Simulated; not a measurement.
Consider TiPbO3 (P4mm).

```
Ti Pb O
1.0
     3.89920    0.00000    0.00000
     0.00000    3.89920    0.00000
     0.00000    0.00000    4.14990
Ti Pb O
1 1 3
Direct
  0.50000 0.50000 0.53820
  0.00000 0.00000 0.00000
  0.50000 0.50000 0.11300
  0.50000 0.00000 0.61500
  0.00000 0.50000 0.61500
```

The cell and positions come from the Crystallography Open Database and are kept as given unless a step says otherwise. Spin-orbit coupling is left out unless a run names it. PAW set soft_2, made with PBE.

Gaps computed with an electronic-structure code without a self-energy: LDA 1.70 eV, LDA+SOC 1.68 eV, r2SCAN 2.08 eV, HSE06 2.95 eV and PBE0 3.67 eV. The mean ε∞ by LDA perturbation theory is 7.19.

Estimate the G0W0@LDA gap with 4×4×4 mesh, 499 empty bands, screening to 230 eV, default PAW files.

About 3.39 eV: on its mesh the run moves the gap from 1.70 eV by +1.69 eV. Among the scalar-relativistic levels given, PBE0 is nearest (+0.28 eV). One-shot corrections scale roughly with one over ε∞, here 0.14. Bands and cutoff are finite, so the gap is not at the basis limit. The miss can reach some tenths of an eV and take either sign; the mesh is an error of its own. The 4×4×4 mesh is coarse for this cell (its supercell is 16 Å along the shortest edge). The RPA ε∞ on it, from the LDA start, is 6.76 and 7.34; such meshes misread the long-range screening, most where the gap is narrow. The many-body steps are scalar-relativistic: spin-orbit coupling is not in them.

Wall times in the study that this comes from, which may hold more runs than are used here (TiPbO3, 5 atoms), all on 1 × NVIDIA H100 80GB HBM3 (shared by up to 6 runs) with 3 threads of AMD EPYC 7R13 (Zen 3), shared host:

| run | level | k-mesh | cutoff | empty bands | screening cutoff | frequencies | runs | wall time |
| --- | --- | --- | --- | --- | --- | --- | --- | --- |
| SCF and bands | LDA | 6×6×6 | 420 eV | – | – | – | 1 | 4.1 s |
| G0W0 | LDA | 4×4×4 | 420 eV to 930 eV | 82 to 740 | 69 eV to 299 eV | contour deformation; plasmon pole | 7 | 9.1 to 58 s each |
| SCF and bands | HSE06 | 4×4×4 | 420 eV | – | – | – | 1 | 14 s |
| SCF and bands | r2SCAN | 6×6×6 | 500 eV | – | – | – | 1 | 4.3 s |
| SCF and bands | LDA, spin-orbit | 6×6×6 | 420 eV | – | – | – | 1 | 7.3 s |
| G0W0 | HSE06 | 4×4×4 | 420 eV | 499 | 230 eV | contour deformation | 1 | 55 s |
| SCF and optical response | LDA | 6×6×6 | 420 eV | – | – | – | 1 | 16 s |
| dielectric response | LDA | 6×6×6 | 420 eV | – | – | – | 1 | 16 s |
| SCF and bands | PBE0 | 4×4×4 | 420 eV | – | – | – | 1 | 11 s |
| G0W0 | r2SCAN | 4×4×4 | 500 eV | 499 | 230 eV | contour deformation | 1 | 39 s |

[Paths, hosts, dates, memory and timing lines, banners, echoed tables and standing remarks are left out of the program output.]

[Logs are printed without paths, hosts, clocks, repeated set-up lines and the standing remarks that a program may print on its own settings, such as how far it seeks lower states.]

[Runs of the session that timed out or met a known fault of the program may be left out.]

[Cells called generated may have been cut or substituted from an entry of the Crystallography Open Database or the Materials Project.]

[Hosts, paths, dates, database ids (printed as entryN), source tags and the programs' standing remarks are cut or masked in the printed files.]
